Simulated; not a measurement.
# SiC (P6_3mc): In_Si, q = −1, part 2 of 2

Aim: the structure, spin and electronic states of In_Si in SiC (P6_3mc) with charge −1. The model is a cell of 108 host atoms with 1 Si taken out and 1 In put in.

Plane-wave PAW DFT, r2SCAN; relaxation and single points of a defect supercell at fixed charge in a uniform background.

So far: Set-up; Geometry, r2SCAN.

## (3) Single point

Level of this step: plane-wave PAW DFT, r2SCAN; single point of a charged defect supercell on the structure relaxed with r2SCAN; PAW set soft_1.

Defect states can disperse in a cell of this size, so the energy is taken again at a 2×2×2 shifted mesh, on the relaxed structure. This run also reports how far each state near the gap is spread.

The sampling is now a 2×2×2 shifted mesh.

Input file qm1.point/input.yaml:

```yaml
crystal:
  checkpoint: "../qm1.relax.run"
  host: checkpoint
total_charge: -1
basis:
  ecutwfc: 500
  xc_grid: 2
hamiltonian:
  xc: r2scan
  pseudopotentials: { kind: paw, paw: { folder: soft_1 } }
kpoints:
  mp_grid: { grid: [2, 2, 2], shift: [0.5, 0.5, 0.5] }
scf:
  occupations: { method: fermi_dirac, width: 0.01 }
  max_iter: 100
output:
  forces: true
  eigenvalues: true
  charged_corrections:
    epsilon: [7.09, 7.09, 7.35]
    static_epsilon: [10.43, 10.43, 10.95]
    defect_position: [0.666667, 0.666667, 0.499722]
  eigenstates: { localisation: true }
  populations: true
  band_densities: [{ bands: [v1, v1] }, { bands: [c1, c1] }]
  write_density: true
  write_potential: true
  volumetric_format: npy
  elf: true
checkpoint:
  read: "../qm1.relax.run"
  write: "../qm1.point.run"
  compress: false
  write_wavefunctions: false
  write_every: 100000
```

Started as:

```sh
$ dft run input.yaml --threads 4 --pin off --max-ram 15073MiB --backend cpu --events-out ev --progress --plain --runs-dir out
```

Numbers of over 12 decimals in the logs are rounded to 6 here.

Log:

```text
[...]
crystal.checkpoint: the structure is that of <dir>, a `relax` run, at its step 5: its result, under r2scan at a charge of -1 e; 108 atoms read, 0 with a starting moment; crystal.structure_sha256 for this input is
[...]
Crystal: 108 atoms, lattice volume = 1116.095 Å³
Basis set: ecut = 500 eV, 28399 PW (Γ), exchange–correlation on 144×144×240 points (8 copies of the dense FFT grid, shifted against one another)
Bands: 329, of which v1, the nominal top of the filled ones, is band 221 counted from 1 (220 counted from 0)
Symmetry: 1 space group operations
[...]
k-points: 4 of 8 (time reversal used)
[...]
SCF iter   6: F=-53090.341522 eV  HF=-53090.341522 eV  |F-HF|=1.12e-8  |Δ(HF+E_count)|=   5.60e-8  Δρ=1.97e-6  dr2=4.26e-8  dr2_τ=4.43e-9  ethr=2.26e-11  ⟨swp⟩=17.0  Hψ=10632  notcnv=0
SCF 1 converged in 6 iterations: F = -53090.341522 eV  dr2 = 4.26e-8
[...]
SCF converged after 6 iterations
Free energy (F): -53090.341522 eV
[...]
Internal energy: -53090.341522 eV  (E = F + TS)
E sigma→0 (E₀):  -53090.341522 eV
Fermi energy:    11.016979 eV
[...]
--- Forces (eV/Å), atoms counted from 1 ---
  atom   1  Si     0.04602835    -0.02438340     0.03136600
  atom   2  Si    -0.03430876     0.02340581     0.03774376
  [... 2 atoms left out ...]
  atom   5  Si     0.06866866     0.04734065     0.01411791
  [... 23 atoms left out ...]
  atom  29  Si     0.01275783    -0.01226593     0.04868572
  [... 23 atoms left out ...]
  atom  53  Si    -0.00667186    -0.07810387     0.01792831
  [... 5 atoms left out ...]
  atom  59  C      0.13554186     0.05742898     0.06571082
  [... 11 atoms left out ...]
  atom  71  C     -0.12562823     0.06556991    -0.02695672
  [... 5 atoms left out ...]
  atom  77  Si     0.01028473    -0.05614786     0.03844370
  [... 11 atoms left out ...]
  atom  89  Si     0.01566416    -0.00889265     0.04261153
  [... 11 atoms left out ...]
  atom 101  In    -0.00268245    -0.00042357    -0.00371422
  [... 2 atoms left out ...]
  atom 104  C      0.08947910    -0.04298456    -0.13122403
  [... 2 atoms left out ...]
  atom 107  C      0.01610611    -0.15483299     0.05696065
  [... 1 atom left out ...]
  max |Σ_I F_I| component: 6.99e-2 eV/Å
[...]
F Makov-Payne    = n/a  (the rows are of the electrons' constant alone; dft place-levels tells what screens the charge)
[...]
--- Band table (eV) ---
[...]
[... further k-points left out ...]
--- Löwdin populations: 108 sites ---
  site symbol       q [e]
     0     Si      2.9391
     1     Si      2.9414
  [... 2 atoms left out ...]
     4     Si      2.9350
  [... 23 atoms left out ...]
    28     Si      2.9372
  [... 23 atoms left out ...]
    52     Si      2.9350
  [... 5 atoms left out ...]
    58      C      5.0279
  [... 11 atoms left out ...]
    70      C      5.0269
  [... 5 atoms left out ...]
    76     Si      2.9369
  [... 11 atoms left out ...]
    88     Si      2.9373
  [... 11 atoms left out ...]
   100     In     12.2661
  [... 2 atoms left out ...]
   103      C      5.0227
  [... 2 atoms left out ...]
   106      C      5.0279
  [... 1 atom left out ...]
  spilling = 0.010036 (of n_electrons = 442.000000)
--- Band densities, each state counted as filled ---
  window                                       electrons  max residual (eV)  cut levels
  bands: [v1, v1]                               2.000000             1.8e-9           0
  bands: [c1, c1]                               2.000000             3.0e-4           0
```

The job ended after 3.8 min (4 threads of Arm Neoverse V1, shared host; peak memory 8.1 GiB; 15 min of CPU time).

Reading the cycles: dr2 is the Hartree energy of the density residual (eV), the measure of convergence; HF is the Harris–Foulkes estimate of the energy, which meets the free energy F at convergence.

Under r2SCAN at a 2×2×2 shifted mesh the largest force component on this structure is 0.15 eV/Å, so it isn't at rest in these settings.

States next to the filling edge at the first k-point, on the run's own zero (eigenstates.tsv). The participation number counts the atoms that a state is spread over, of 108; bands count from 0.

| spin | band | energy (eV) | occupation | participation | largest share on | share |
| --- | --- | --- | --- | --- | --- | --- |
| both | 215 | 8.930 | 2.00 | 56.9 | C92 | 0.04 |
| both | 216 | 9.034 | 2.00 | 63.1 | C93 | 0.04 |
| both | 217 | 9.090 | 2.00 | 72.6 | C20 | 0.03 |
| both | 218 | 9.231 | 2.00 | 35.3 | C107 | 0.11 |
| both | 219 | 9.515 | 2.00 | 16.6 | C104 | 0.19 |
| both | 220 | 9.698 | 2.00 | 12.5 | C71 | 0.21 |
| both | 221 | 12.345 | 0.00 | 80.0 | Si76 | 0.02 |
| both | 222 | 12.384 | 0.00 | 80.5 | Si100 | 0.02 |
| both | 223 | 12.672 | 0.00 | 84.0 | Si39 | 0.02 |
| both | 224 | 12.712 | 0.00 | 75.0 | Si15 | 0.03 |
| both | 225 | 12.947 | 0.00 | 99.9 | Si4 | 0.02 |

Under r2SCAN at the first k-point of a 2×2×2 shifted mesh, the highest filled state is spread over 12 of 108 atoms, and the lowest empty one, 2.65 eV above it, is spread over 80 of 108 atoms.

Valence electrons by atom (Löwdin), nearest atoms first, with the excess over far atoms of the same element, which can also hold differences between inequivalent host sites (the log counts sites from 0):

| atom | distance from the centre (Å) | electrons | excess |
| --- | --- | --- | --- |
| In101 | 0.01 | 12.266 | - |
| C71 | 2.10 | 5.027 | 0.044 |
| C107 | 2.11 | 5.028 | 0.045 |
| C59 | 2.11 | 5.028 | 0.045 |
| C104 | 2.13 | 5.023 | 0.040 |
| Si29 | 3.09 | 2.937 | -0.011 |
| Si89 | 3.09 | 2.937 | -0.011 |
| Si5 | 3.09 | 2.935 | -0.013 |

Smooth density of the highest filled band in the ac plane at fractional y = 0.667, through the centre, with atoms of Si and C and In within 0.45 Å of it.

Ten steps, logarithmic in the rise over the least value, from '0' (0.00 × 1e-2 Å⁻³) to '9' (4.03 × 1e-2 Å⁻³), each cell a mean:
```
00000000000000000000000000
10000001110000000000000001
21000001221000001110000001
22100001232100001110000012
00000000000000000000000000
00011100000122110000122100
00023320001244320001345310
00023320001244310000244310
00111111012211221001221111
12343332134335654124664332
25666665345568875336897554
35776676335578879997898654
22443343222356777887776432
11000012320123332034443210
34210134533101356644211133
22210022244212567787631133
00000000011112333355531011
00000000000000000011100000
00000000000000000000111000
00000000000001100000111000
00000000000000000000000000
00000000000000000000000000
00000000000000000000000000
00000000000000000000000000
```
Columns run along a (9.2 Å), rows up along c (15.1 Å). Atoms in or near the plane, at fractional coordinates: Si at (0.00, 0.50), Si at (0.00, 0.00), C at (0.00, 0.87), C at (0.00, 0.37), Si at (0.33, 0.50), Si at (0.33, 0.00), C at (0.33, 0.87), C at (0.33, 0.37), In at (0.67, 0.50), Si at (0.67, 0.00), C at (0.67, 0.87), C at (0.67, 0.36).

Smooth density of the lowest empty band in the ac plane at fractional y = 0.667, through the centre, with atoms of Si and C and In within 0.45 Å of it.

Ten steps, logarithmic in the rise over the least value, from '0' (0.01 × 1e-2 Å⁻³) to '9' (1.38 × 1e-2 Å⁻³), each cell a mean:
```
45555666546777776456777776
76544556654555556665555566
86421234664212236764221247
75433334543344335653444346
44444433222455433333555433
00123210001344320002344320
10134420001223210001343211
44322222333322333221222344
66543234444433444332223456
55432123333222232211001345
32111111221111001100122112
12344332112332103441122211
34444444334332113431112333
54333444444443321223344455
65322345665443344444444456
87556546776443357764443368
55678764455666545655565445
14678763124666532234566421
55567653445665444455665434
88864677777754677777655788
99975688888865789988746899
99863478888754688987635799
98644567887533578876544579
54456666555666666555677766
```
Columns run along a (9.2 Å), rows up along c (15.1 Å). Atoms in or near the plane, at fractional coordinates: Si at (0.00, 0.50), Si at (0.00, 0.00), C at (0.00, 0.87), C at (0.00, 0.37), Si at (0.33, 0.50), Si at (0.33, 0.00), C at (0.33, 0.87), C at (0.33, 0.37), In at (0.67, 0.50), Si at (0.67, 0.00), C at (0.67, 0.87), C at (0.67, 0.36).

ELF in the ac plane at fractional y = 0.667, through the centre, with atoms of Si and C and In within 0.45 Å of it. It is the smooth field of the valence electrons, not physical close to the nuclei.

Values, 13 rows by 16 columns, each cell a mean:
```
0.65 0.48 0.24 0.30 0.54 0.66 0.55 0.30 0.24 0.47 0.64 0.60 0.39 0.21 0.38 0.60
0.44 0.76 0.41 0.55 0.72 0.39 0.71 0.56 0.41 0.74 0.46 0.59 0.70 0.34 0.68 0.61
0.38 0.42 0.36 0.39 0.41 0.37 0.41 0.39 0.36 0.41 0.38 0.40 0.41 0.35 0.41 0.39
0.06 0.38 0.75 0.67 0.23 0.04 0.24 0.67 0.75 0.38 0.05 0.11 0.54 0.78 0.56 0.11
0.07 0.33 0.58 0.53 0.22 0.06 0.22 0.52 0.58 0.33 0.07 0.12 0.44 0.59 0.45 0.12
0.20 0.46 0.54 0.53 0.38 0.19 0.40 0.51 0.46 0.24 0.18 0.18 0.29 0.48 0.49 0.32
0.36 0.52 0.54 0.57 0.43 0.37 0.43 0.51 0.34 0.19 0.05 0.09 0.22 0.40 0.53 0.37
0.70 0.62 0.21 0.34 0.70 0.68 0.70 0.34 0.20 0.46 0.49 0.50 0.38 0.16 0.50 0.72
0.51 0.73 0.43 0.57 0.70 0.46 0.70 0.55 0.46 0.77 0.47 0.61 0.72 0.37 0.68 0.61
0.09 0.23 0.50 0.42 0.16 0.09 0.16 0.41 0.45 0.25 0.19 0.19 0.31 0.48 0.33 0.11
0.08 0.49 0.84 0.77 0.31 0.06 0.31 0.78 0.83 0.48 0.09 0.16 0.65 0.86 0.66 0.17
0.09 0.24 0.40 0.36 0.17 0.08 0.18 0.36 0.40 0.24 0.09 0.13 0.31 0.41 0.31 0.12
0.31 0.65 0.67 0.70 0.53 0.28 0.53 0.70 0.68 0.65 0.31 0.40 0.70 0.66 0.71 0.39
```
Columns run along a (9.2 Å), rows up along c (15.1 Å). Atoms in or near the plane, at fractional coordinates: Si at (0.00, 0.50), Si at (0.00, 0.00), C at (0.00, 0.87), C at (0.00, 0.37), Si at (0.33, 0.50), Si at (0.33, 0.00), C at (0.33, 0.87), C at (0.33, 0.37), In at (0.67, 0.50), Si at (0.67, 0.00), C at (0.67, 0.87), C at (0.67, 0.36).

From the caveats of place-levels on the r2SCAN run of this state at a 2×2×2 shifted mesh, each cut to its opening words:

- charge −1: it parts from the run at its places by a charge that spreads by about 2 Å along one vector (1.4 Å or more is wide), by its potential at epsilon [7.09, 7.09, [...]

## (4) What came out

| Item | Value |
| --- | --- |
| charge | −1 |
| total moment | none, the run has no spin polarisation |
| energy gained in the first finished relaxation of this state as set up | 7.31 eV, from the randomly displaced start |
| largest displacement from the ideal sites | 0.24 Å |
| neighbours of In101 | C 2.10, C 2.11, C 2.11, C 2.12, Si 3.09, Si 3.09, Si 3.09, Si 3.10, Si 3.10, Si 3.10, Si 3.11, Si 3.11, Si 3.12, Si 3.12 Å |
| move of In101 off its site | 0.01 Å |
| highest filled state at the first k-point | spread over 12 of 108 atoms |
| lowest empty state at the first k-point | 2.65 eV above it, spread over 80 of 108 atoms |

In words: At charge −1 the cell relaxes by 7.31 eV from its start (a figure that depends in part on that start) in its first finished relaxation; after the last one (r2SCAN) atoms stand up to 0.24 Å from the ideal sites; at the first k-point the highest filled state is spread over 12 of 108 atoms and the lowest empty one lies 2.65 eV above it. place-levels (r2SCAN) holds charge −1 at 0 μB, and puts (0/−1) at 0.32 eV above the valence top, with a gap of 2.37 eV. The energy fell by 7.308 eV from the randomly displaced start; against the sites as typed, C104 ends farthest off, by 0.24 Å, once the mean shift is taken out. Against a neutral run at the same places, place-levels reads the difference in charge as wide (2.03 Å where it is widest against the cell, wide from 1.39 Å); the carrier so read can be that of either run. What this leaves open: r2SCAN makes the gap too small and tends to spread out bound carriers; spin–orbit coupling, which can matter with heavy atoms, is left out; force components of up to 0.15 eV/Å remain in a run at the final settings.

[Logs are printed without paths, hosts, clocks, repeated set-up lines and the standing remarks that a program may print on its own settings, such as how far it seeks lower states.]

[Hosts, paths, dates, database ids (printed as entryN), source tags and the programs' standing remarks are cut or masked in the printed files.]

[A defect's name tells the site on which it was built; relaxed atoms can leave that site.]

[For some hosts the program warned that the k-mesh of the response run may be too coarse for force constants and the static dielectric constant; such warnings are not shown here.]
